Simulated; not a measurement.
# ZnAu (Pm-3m): phonons and vibrational spectra, part 2 of 2

Task: relax ZnAu (Pm-3m), then find its harmonic phonons.

DFT PBEsol, scalar-relativistic, plane waves, PAW; PAW set soft_1.

So far. Step 3 (Relaxing to small forces for the phonons): The forces vanish by symmetry and the pressure is 0.005 GPa, within the tolerances set. The cell now holds 15.30 Å³/atom. The relaxed cell has a = 3.128 Å (conventional setting).

### 4. Linear response at the zone centre

The zone centre comes first: it holds the modes that light can see, as far as symmetry allows. No field response is asked, since the mesh shows no gap.

input.yaml reads:

```yaml
crystal:
  lattice:
    - [3.1277681606, 0.0, 0.0]
    - [0.0, 3.1277681606, 0.0]
    - [0.0, 0.0, 3.1277681606]
  atoms:
    - { symbol: Zn, position: [0.5, 0.5, 0.5] }
    - { symbol: Au, position: [0.0, 0.0, 0.0] }
kpoints:
  mp_grid: { grid: [16, 16, 16] }
hamiltonian:
  xc: pbesol
  pseudopotentials: { kind: paw, paw: { folder: soft_1 }, xc_functional: pbe }
scf:
  occupations: { method: methfessel_paxton, width: 0.2 }
output:
  eigenvalues: true
phonons:
  method: dfpt
```

Started as:

```
$ dft run input.yaml --threads 4 --pin off --max-ram 7168MiB --backend cpu --events-out ev --progress --plain --runs-dir out
```

Numbers of over 12 decimals in the logs are rounded to 6 here.

Output:

```text
[...]
Crystal: 2 atoms, lattice volume = 30.599 Å³
Basis set: ecut = 420 eV, 619 PW (Γ), exchange–correlation on 48×48×48 points (8 copies of the dense FFT grid, shifted against one another)
Bands: 20, of which v1, the nominal top of the filled ones, is band 16 counted from 1 (15 counted from 0)
Symmetry: 48 space group operations
k-points: 405 of 4096 (irreducible under 8 space group operations, time reversal used)
[...]
SCF iter   1: F=—  HF=-16293.019626 eV  |F-HF|=—  |Δ(HF+E_count)|=         —  Δρ=1.70e-1  dr2=1.13e1  ethr=3.10e-3  ⟨swp⟩=4.9  Hψ=37228  notcnv=0
[...]
SCF iter   9: F=-16290.200061 eV  HF=-16290.200061 eV  |F-HF|=7.28e-12  |Δ(HF+E_count)|=   3.51e-9  S|Δr|=    0.00e0  Δρ=1.31e-7  dr2=3.79e-12  ethr=1.00e-12  ⟨swp⟩=7.0  Hψ=49471  notcnv=0
SCF 1 converged in 9 iterations: F = -16290.200061 eV  dr2 = 3.79e-12
[...]
DFPT response loops at Γ: preconditioner auto → Kerker (q_TF=auto, 2.734 Å⁻¹) (partly filled bands, converged f_vac=0.000); β = 1.00, the filter's whole step (`scf.mixing.beta` (0.50) is not read by the response loops under this deck's `scf.mixing.preconditioner`; to damp them name `kerker` or `kerker_dos`, under which they read `scf.mixing.beta`, and type it under 1.00, their step now; both keys bind the ground state too); Broyden in place of MSR1
SCF converged after 9 iterations
[...]
Free energy (F): -16290.200061 eV
[...]
Internal energy: -16290.200291 eV  (E = F + TS)
E sigma→0 (E₀):  -16290.200118 eV
Entropy (-TS):   0.000230 eV (0.115 meV/atom)
Fermi energy:    17.211237 eV
[...]
--- Band table (eV; the first three rows and the last of 405) ---
  k-point 0: bands = [... 12 lower, 13.4828, 13.4828, 13.4828, 22.1890, 22.1890, 22.1890, 26.2584, 29.4253]
  k-point 1: bands = [... 12 lower, 13.4261, 13.4261, 13.4764, 21.6153, 22.3248, 22.3248, 26.6318, 29.3455]
  k-point 2: bands = [... 12 lower, 13.2702, 13.2702, 13.4578, 20.3966, 22.7180, 22.7180, 27.1781, 29.1241]
  k-point 404: bands = [... 12 lower, 14.1318, 14.1318, 18.6430, 20.8624, 20.9690, 20.9690, 20.9690, 23.2011]
--- Phonons (Γ-DFPT): 2 representative perturbations + reference, on 405 of 4096 k-points (Σ response iterations 7) ---
  k mesh reduced under 8 symmetry operations, with k and −k counted as one. Each operation leaves every solved perturbation unchanged. A smaller set is not used because it would not reduce the number of displacements times k-points to solve
  ASR residual: 1.384e-4 → 0.000e0 eV/Å²; symmetrization residual: 1.236e-5 eV/Å²
  ASR residual per site (eV/Å²): 4.55e-5 1.38e-4
  Γ frequencies (cm⁻¹): 0.00 0.00 0.00 143.87 143.87 143.87
  non-analytic LO–TO correction: not included (Born effective charges unavailable; polar crystals: no LO–TO splitting at Γ)
```

Wall time 24 s (4 threads of Arm Neoverse V1, shared host); peak memory 0.99 GiB.

This step gave:

* sum-rule residual before enforcement: 1.38e-4 eV/Å²
* point group: m-3m
* highest optical mode at the zone centre (no LO-TO term): 143.9 cm⁻¹
* lowest optical zone-centre mode: 143.9 cm⁻¹

Patterns of degenerate modes are one choice out of their space. The modes at Γ (shares of kinetic energy by element, %):

| mode | frequency (cm⁻¹) | symmetry | Zn % | Au % |
| --- | --- | --- | --- | --- |
| 1 | 0.0 | acoustic | 25 | 75 |
| 2 | 0.0 | acoustic | 25 | 75 |
| 3 | 0.0 | acoustic | 25 | 75 |
| 4 | 143.9 | T1u | 75 | 25 |
| 5 | 143.9 | T1u | 75 | 25 |
| 6 | 143.9 | T1u | 75 | 25 |

Displacements in mode 4 (143.9 cm⁻¹), the largest set to 1:
```
Zn1  0.00  0.00  1.00
Au2  0.00  0.00 -0.33
```

Before it was imposed, the acoustic sum rule was missed by 1.4e-4 eV/Å². Small misses are needed for a sound result but don't prove that mesh and cutoff are converged. The lowest optical mode is real, 144 cm⁻¹.

### 5. Phonons on a q mesh

Stability and thermal properties need the whole zone. Linear response on a 4×4×4 q mesh gives force constants as far as a supercell of that size would.

input.yaml: that of step 4 with these lines changed.

```diff
@@ -19 +19,8 @@
   method: dfpt
+  qmesh: [4, 4, 4]
+  temperatures: { t_max: 1000, t_step: 50 }
+  qpath:
+    path:
+      - [[0.0, 0.0, 0.0], [0.0, 0.5, 0.0], [0.5, 0.5, 0.0], [0.0, 0.0, 0.0], [0.5, 0.5, 0.5], [0.0, 0.5, 0.0]]
+      - [[0.5, 0.5, 0.5], [0.5, 0.5, 0.0]]
+    npoints: 10
```

Output:

```text
[...]
Crystal: 2 atoms, lattice volume = 30.599 Å³
Basis set: ecut = 420 eV, 619 PW (Γ), exchange–correlation on 48×48×48 points (8 copies of the dense FFT grid, shifted against one another)
Bands: 20, of which v1, the nominal top of the filled ones, is band 16 counted from 1 (15 counted from 0)
Symmetry: 48 space group operations
k-points: 165 of 4096
[...]
SCF iter   1: F=—  HF=-16293.019621 eV  |F-HF|=—  |Δ(HF+E_count)|=         —  Δρ=1.70e-1  dr2=1.13e1  ethr=3.10e-3  ⟨swp⟩=4.9  Hψ=15175  notcnv=0
[...]
SCF iter   9: F=-16290.200061 eV  HF=-16290.200061 eV  |F-HF|=9.09e-12  |Δ(HF+E_count)|=   3.48e-9  S|Δr|=    0.00e0  Δρ=1.29e-7  dr2=3.55e-12  ethr=1.00e-12  ⟨swp⟩=7.3  Hψ=20309  notcnv=0
SCF 1 converged in 9 iterations: F = -16290.200061 eV  dr2 = 3.55e-12
[...]
phonons: the bands overlap, so this run is a metal and interpolates without the dipole-dipole term. If the crystal is really an insulator or semiconductor, its LO-TO splitting is missing
NSCF: frozen V_eff on 165 k-points
WARN: eigensolver did not converge (k=88): 1 band(s) unlocked after 20 sweeps at ethr=1.23e-12 eV (storage-precision floor; scheduled 1.00e-12 eV) (lowest unlocked band 19, counted from 0; max residual 2.71e-6 eV among the unlocked bands, 2.71e-6 eV over every band; other slots of this pass that fall short are told together in one closing line; warning suppressed until the next SCF loop or pass starts)
[...]
DFPT response loops at q = (0, 0, 0) (fractional): preconditioner auto → Kerker (q_TF=auto, 2.734 Å⁻¹) (partly filled bands, converged f_vac=0.000); β = 1.00, the filter's whole step (`scf.mixing.beta` (0.50) is not read by the response loops under this deck's `scf.mixing.preconditioner`; to damp them name `kerker` or `kerker_dos`, under which they read `scf.mixing.beta`, and type it under 1.00, their step now; both keys bind the ground state too); Broyden in place of MSR1
[...]
SCF converged after 9 iterations
[...]
Free energy (F): -16290.200061 eV
[...]
Internal energy: -16290.200291 eV  (E = F + TS)
E sigma→0 (E₀):  -16290.200118 eV
Entropy (-TS):   0.000230 eV (0.115 meV/atom)
Fermi energy:    17.211237 eV
[...]
--- Band table (eV; the first three rows and the last of 165) ---
  k-point 0: bands = [... 12 lower, 13.4828, 13.4828, 13.4828, 22.1890, 22.1890, 22.1890, 26.2584, 29.4253]
  k-point 1: bands = [... 12 lower, 13.4261, 13.4261, 13.4764, 21.6153, 22.3248, 22.3248, 26.6318, 29.3455]
  k-point 2: bands = [... 12 lower, 13.2702, 13.2702, 13.4578, 20.3966, 22.7180, 22.7180, 27.1781, 29.1241]
  k-point 164: bands = [... 12 lower, 14.1318, 14.1318, 18.6430, 20.8624, 20.9690, 20.9690, 20.9690, 23.2011]
--- Phonons (Γ-DFPT): 2 representative perturbations + reference (Σ response iterations 7) ---
  ASR residual: 1.350e-4 → 0.000e0 eV/Å²; symmetrization residual: 1.357e-5 eV/Å²
  ASR residual per site (eV/Å²): 2.75e-5 1.35e-4
  Γ frequencies (cm⁻¹): 0.00 0.00 0.00 143.87 143.87 143.87
--- Phonons (arbitrary-q DFPT): 10 irreducible q on the 4×4×4 mesh ---
  q = [0.0000, 0.0000, 0.0000] (star 1, of the zone-centre solve; hermiticity 7.26e-6, symmetrization 2.99e-12): -0.00 -0.00 0.00 143.87 143.87 143.87
  q = [0.0000, 0.0000, 0.2500] (star 6, 4 solved perturbations in 4032 linear systems a pass and spin channel, the states on 1296 of 4096 k-point pairs; hermiticity 3.05e-6, symmetrization 1.29e-12): 43.96 43.96 73.89 137.44 137.44 156.92
[...]
q = [0.0000, 0.2500, -0.5000] (star 12, 6 solved perturbations on 1296 of 4096 k-point pairs; hermiticity 3.71e-6, symmetrization 5.65e-14): 38.23 60.96 61.81 128.23 159.65 173.01
[...]
sum rule: each row above includes the acoustic sum rule's correction from the zone centre's row sums; it moved no ω² by more than (0.43 cm⁻¹)²
  mesh force constants: q→R imaginary residual 4.60e-18; ASR residual 1.350e-4 → 0.000e0 eV/Å²; symmetrization residual 3.553e-15 eV/Å²
  interpolated dispersion: 62 rows × 6 modes
  density of states and harmonic sums: on the 20×20×20 q-mesh, interpolated from the force constants of a 4×4×4 supercell (no non-analytic term)
  largest difference from the sums on the solved wave vectors: F 3.90e-3 eV, S 7.78e-6 and C_V 3.88e-6 eV/K
  zero-point energy: 0.038029 eV/cell   skipped modes (ω ≤ 0): 4, of them read as no rigid motion or as one in doubt: 1 (1.500e-3 modes/cell left out, lowest -3.09 cm⁻¹)   left out of the sums: 3.13e-4 of the cell's modes: C_V's classical limit lies that fraction below 3 k_B per atom; for a crystal, a wire or a layer, F and S can be off by more, and a phonons.interpolated_qmesh denser along its periods is the remedy for the sampling
```

Run time: 12 min. Hardware: 4 threads; peak memory 3.5 GiB.

This step gave:

```yaml
sum_rule_residual_before_enforcement: 1.35e-4 eV/Å²
lowest_frequency_on_the_path: -3.092 cm⁻¹
highest_frequency_on_the_path_or_at_a_solved_wavevector: 176.8 cm⁻¹
mean_frequency: 102.3 cm⁻¹
debye_temperature_second_moment: 213 K
logarithmic_mean_frequency: 85.9 cm⁻¹
lowest_mode_on_the_q_mesh_acoustic_modes_at_gamma_apart: 8.23 cm⁻¹
zero_point_energy_per_atom: 19.01 meV
heat_capacity_at_300_k: 24.32 J/(mol atoms K)
vibrational_entropy_at_300_k: 47.36 J/(mol atoms K)
edges_of_the_widest_gap_between_branches_on_path_and_mesh: 101.7, 128.2 cm⁻¹
```

Frequencies (cm⁻¹) solved at each irreducible wavevector; negative means imaginary. Frequencies by wavevector, by row:

```csv
q in reciprocal lattice units,star,mode 1,mode 2,mode 3,mode 4,mode 5,mode 6
0 0 0,1,0,0,0,143.9,143.9,143.9
0 0 0.25,6,44,44,73.9,137.4,137.4,156.9
0 0 -0.5,3,58.9,58.9,101.7,128.4,128.4,168.6
0 0.25 0.25,12,8.2,56.7,79.4,132.8,152.4,162
0 0.25 -0.5,12,38.2,61,61.8,128.2,159.7,173
0 -0.5 -0.5,3,19.2,19.2,65.9,129.2,176.8,176.8
0.25 0.25 0.25,8,42,42,67.4,152.7,152.7,156
0.25 0.25 -0.5,12,39,53.5,66.6,137.3,158.9,168.3
0.25 -0.5 -0.5,6,50.5,50.5,68.8,136.3,164.7,164.7
-0.5 -0.5 -0.5,1,85.8,85.8,85.8,148.1,148.1,148.1
```

Interpolated from a 4×4×4 q mesh. The phonon branches at the labelled points (cm⁻¹):

```
    point  branch 1  branch 2  branch 3  branch 4  branch 5  branch 6
        Γ         0         0         0       144       144       144
  halfway        44        44        74       137       137       157
        X        59        59       102       128       128       169
  halfway        38        61        62       128       160       173
        M        19        19        66       129       177       177
  halfway         8        57        79       133       152       162
        Γ         0         0         0       144       144       144
  halfway        42        42        67       153       153       156
        R        86        86        86       148       148       148
  halfway        39        54        67       137       159       168
        X        59        59       102       128       128       169
jump to R        86        86        86       148       148       148
  halfway        50        50        69       136       165       165
        M        19        19        66       129       177       177
```

The phonon branches as a text plot (rows in cm⁻¹):

```
    173 |         *********                          ***      ***
    166 |     ****  *     ****                     **   **   *
    158 |   **             ** *         *****    *****     **
    151 |  *       *         * **    *************    *   *
    143 |***      *           *********          ***   *   **
    136 |   ***              ***                    *** *    *
    128 |      **************                          ***    ***
    121 |
    113 |
    106 |
     98 |      ***                                      **
     91 |     *
     83 |    *    *          *               *****     *  *
     76 |   *              ** *      ***    **   **        **
     68 |          *  ****     *        *        * ** *    * ****
     61 |      *******    ***       *    ****     *  *****  *
     53 |    **   * *        ** *        ***      ***  **    *
     46 |  **      *     *              *          *  *
     38 |            *         *       *            **
     31 | **        *** *       *  * **                       *
     23 | *           *          *  *                          **
     16 |*             ***    **** *
      8 |*                *  *   *
      1 |                  **     *
         Γ      X      M          Γ            R        X|R     M
```

The phonon density of states has structure finer than the step of the table below, so its rows give means over 10 cm⁻¹, whole bins alone (the curve runs from -3 to 177 cm⁻¹). Peaks (cm⁻¹: height): 59.0: 0.0844, 65.0: 0.0960, 131.0: 0.0796, 169.0: 0.0940.

Tetrahedra on a 20×20×20 mesh, mean over bins of 2 cm-1. Interpolated from a 4×4×4 q mesh. Phonon density of states against wavenumber; means over each step:

```csv
wavenumber (cm⁻¹),phonon density of states (1/cm⁻¹/cell)
10,0.00405
20,0.0203
30,0.0347
40,0.0402
50,0.0494
60,0.0774
70,0.0408
80,0.0270
90,0.00516
100,7.6e-4
110,0
120,0
130,0.0515
140,0.0636
150,0.0404
160,0.0715
170,0.0700
```

Phonopy on the run's constants, 19x19x19 mesh, Gaussian sigma 2.0 cm-1. Interpolated from a 4×4×4 q mesh. Partial phonon density of states against wavenumber; read off at these points; values in 1/cm⁻¹/cell:

```
wavenumber (cm⁻¹)       Au       Zn
            -10.0        0        0
             -5.0   2.0e-4   7.5e-5
              0.0   1.3e-4   4.1e-5
              5.0   6.6e-4   2.4e-4
             10.0  0.00352  0.00126
             15.0  0.00840  0.00292
             20.0   0.0153  0.00521
             25.0   0.0201  0.00645
             30.0   0.0263  0.00784
             35.0   0.0327  0.00861
             40.0   0.0331  0.00787
             45.0   0.0311  0.00667
             50.0   0.0377  0.00744
             55.0   0.0562  0.00884
             60.0   0.0728  0.00604
             62.7   0.0793  0.00522
             65.0   0.0699  0.00458
             70.0   0.0316  0.00367
             75.0   0.0280  0.00258
             80.0   0.0299  0.00211
             85.0   0.0100   8.9e-4
             90.0  0.00439   6.3e-4
             95.0  0.00242   2.5e-4
            100.0   7.6e-4   4.8e-5
            105.0   4.2e-5        0
            110.0        0        0
            115.0        0        0
            120.0        0   3.8e-6
            125.0   3.4e-5  0.00515
            130.0  0.00118   0.0656
            131.2  0.00179   0.0711
            135.0  0.00371   0.0607
            140.0  0.00674   0.0597
            145.0  0.00639   0.0454
            150.0  0.00557   0.0309
            155.0  0.00996   0.0426
            160.0   0.0151   0.0594
            160.9   0.0153   0.0603
            165.0   0.0149   0.0623
            168.6   0.0150   0.0687
            170.0   0.0145   0.0651
            175.0  0.00649   0.0209
            180.0   2.8e-4   7.6e-4
            185.0        0        0
```

Second derivatives of the energy by pair, one row for each kind of neighbour of each atom listed. Each entry sums the pair over the periodic images of the supercell that the q mesh stands for, and in a polar crystal it holds the long-range dipole part too. Force constants by pair, by row:

```
atom  neighbour  distance (Å)  third of the trace (eV/Å²)  along the pair's line (eV/Å²)
 Zn1     itself             0                       4.822                              –
 Zn1         Au         2.709                     -0.4547                         -1.933
 Zn1         Zn         3.128                     -0.0756                        -0.4366
 Zn1         Zn         4.423                     -0.0283                        -0.1106
 Zn1         Au         5.187                      0.0018                         0.0121
 Zn1         Zn         5.417                     -0.0227                        -0.0676
 Zn1         Zn         6.256                      -0.005                       -8.00e-4
 Zn1         Au         6.817                     -0.0087                        -0.0147
 Zn1         Zn         6.994                     -0.0083                        -0.0086
 Au2     itself             0                       4.574                              –
 Au2         Zn         2.709                     -0.4547                         -1.933
 Au2         Au         3.128                     -0.1249                        -0.8499
 Au2         Au         4.423                     -0.0187                        -0.1225
 Au2         Zn         5.187                      0.0018                         0.0121
 Au2         Au         5.417                      0.0345                          0.119
 Au2         Au         6.256                      0.0422                         0.1461
 Au2         Zn         6.817                     -0.0087                        -0.0147
 Au2         Au         6.994                     -0.0248                        -0.0418
```

Harmonic thermodynamic functions per atom, from the density of states. Interpolated from a 4×4×4 q mesh. Thermodynamic functions, by row:

```csv
T (K),F_vib (meV/atom),S (J/mol-atom/K),C_V (J/mol-atom/K)
0,19.01,0,0
50,16.89,10.37,13.35
100,8.31,22.21,20.32
200,-23.43,37.63,23.59
300,-67.79,47.36,24.32
400,-120.7,54.4,24.59
500,-180,59.9,24.71
600,-244.5,64.42,24.78
700,-313.3,68.24,24.82
800,-385.8,71.56,24.85
900,-461.5,74.48,24.87
1000,-540.1,77.1,24.88
```

Harmonic mean-square displacement, third of the trace. Interpolated from a 4×4×4 q mesh. Mean square displacements, by row:

| T (K) | Zn1 U_eq (Å²) | Au2 U_eq (Å²) |
| --- | --- | --- |
| 0 | 0.00249 | 0.00169 |
| 100 | 0.00718 | 0.00689 |
| 300 | 0.02001 | 0.02013 |
| 600 | 0.03971 | 0.04015 |

Symmetry leaves 10 wavevectors to solve. The lowest mode among them, the acoustic zeros apart, lies at q = (0, 0.25, 0.25) and is real, 8.2 cm⁻¹.

### 6. Summary of results

```
space group after relaxation (within 0.01 Å)            : Pm-3m
volume per atom                                         : 15.3 Å³
electronic character                                    : no gap on this mesh
highest optical mode at the zone centre (no LO-TO term) : 144 cm⁻¹
lowest optical zone-centre mode                         : 144 cm⁻¹
lowest mode on the q mesh (acoustic modes at Γ apart)   : 8.2 cm⁻¹
highest frequency on the path or at a solved wavevector : 177 cm⁻¹
zero-point energy per atom                              : 19.0 meV
heat capacity at 300 K                                  : 24.3 J/(mol atoms K)
vibrational entropy at 300 K                            : 47.4 J/(mol atoms K)
Debye temperature (second moment)                       : 213 K
imaginary modes on the 4×4×4 q mesh                     : none
```

What this shows: No mode is imaginary at the 10 irreducible wavevectors solved, but between them the interpolated path dips to 3.1i cm⁻¹, so stability is not settled. The optical modes at Γ form one degenerate level at 144 cm⁻¹. The highest mode in this list at Γ, 143.9 cm⁻¹, is mostly motion of Zn (75 % of the kinetic energy). On the path and the mesh, the widest gap between branches runs from 102 to 128 cm⁻¹. With no gap, or one that is small against the smearing, the frequencies hang on the k mesh and the smearing, most of all near Kohn anomalies. The phonon runs are without spin polarisation, although the cell has an odd electron count. Spin-orbit coupling is left out, which can matter for the heavy elements here. The PAW files were made for PBE and serve the other functionals too. A phonon run warned that its eigensolver left some bands unconverged in a pass. These are harmonic frequencies at zero temperature: anharmonic shifts, linewidths and thermal expansion are left out.

[Logs are printed without paths, hosts, clocks, repeated set-up lines and the standing remarks that a program may print on its own settings, such as how far it seeks lower states.]

[Hosts, paths, dates, database ids (printed as entryN), source tags and the programs' standing remarks are cut or masked in the printed files.]
